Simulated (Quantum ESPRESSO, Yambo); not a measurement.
Related calculations, starting from MgO (Fm-3m).

```cif
data_structure
_symmetry_space_group_name_H-M 'P 1'
_symmetry_Int_Tables_number 1
_cell_length_a 2.9656
_cell_length_b 2.9656
_cell_length_c 2.9656
_cell_angle_alpha 60.000
_cell_angle_beta 60.000
_cell_angle_gamma 60.000
_cell_volume 18.44
loop_
_atom_site_label
_atom_site_type_symbol
_atom_site_fract_x
_atom_site_fract_y
_atom_site_fract_z
_atom_site_occupancy
Mg1 Mg 0.00000 0.00000 0.00000 1
O2 O 0.50000 0.50000 0.50000 1
```

The cell and positions are those that the Materials Project relaxed with its own functionals (PBE, PBE+U or r2SCAN), kept fixed.

G0W0 on PBE (4×4×4 mesh, Godby-Needs plasmon pole) with the bands raised and the other setting held. Program: Yambo 5.3.0.

```csv
run,1000 / bands,G0W0 gap (eV)
"225 bands, screening to 210.9 eV",4.444,7.244
"163 bands, screening to 210.9 eV",6.135,7.226
"109 bands, screening to 210.9 eV",9.174,7.191
"35 bands, screening to 210.9 eV",28.57,7.069
"20 bands, screening to 210.9 eV",50,7.125
```

Q: Fit the values against 1000 / bands by a straight line and predict the withheld run, 63 bands, screening to 210.9 eV (1000 / bands = 15.87). How good is the prediction?

Least squares: the means are x = 19.67 and y = 7.171 eV; Σ(x − x̄)(y − ȳ) = -4.36 and Σ(x − x̄)² = 1524, so the slope is -0.00286.

G0W0: 7.227 −0.00286 x eV, with an r.m.s. residual of 0.042 eV. It predicts 7.182 eV; the run gave 7.123 eV, a miss of −0.059 eV, 34 % of the range of the series. The form is too simple for this series: the cheapest rung is not yet where the law holds.

With all rows in place the slope between neighbours lies between -0.01168 and +0.002647, so the series is no line and its intercept is not to be trusted.

Bands and cutoff are coupled, so one setting never gives the basis limit.

Limits: not at the basis limit; coarse k mesh.

Measured cost of this study's runs, whether or not they are used above (PBE, MgO, 2 atoms, cutoff 76 Ry), all on 4 MPI ranks of Arm Neoverse V1, shared host:

| program | run | k-mesh | bands | wall time |
| --- | --- | --- | --- | --- |
| Quantum ESPRESSO's pw.x | SCF | 8×8×8 | – | 2.2 s |
| Quantum ESPRESSO's pw.x | states at fixed density | 4×4×4 | 225 | 7.9 s |

Each time is that of one step. Some steps read the files of earlier runs, which need not all be listed here.

[Paths, hosts, dates, memory and timing lines, banners, echoed tables and standing remarks are left out of the program output.]

[Logs are printed without paths, hosts, clocks, repeated set-up lines and the standing remarks that a program may print on its own settings, such as how far it seeks lower states.]

[Runs of the session that timed out or met a known fault of the program may be left out.]

[Hosts, paths, dates, database ids (printed as entryN), source tags and the programs' standing remarks are cut or masked in the printed files.]

[This study's Quantum ESPRESSO runs used version 7.5.]
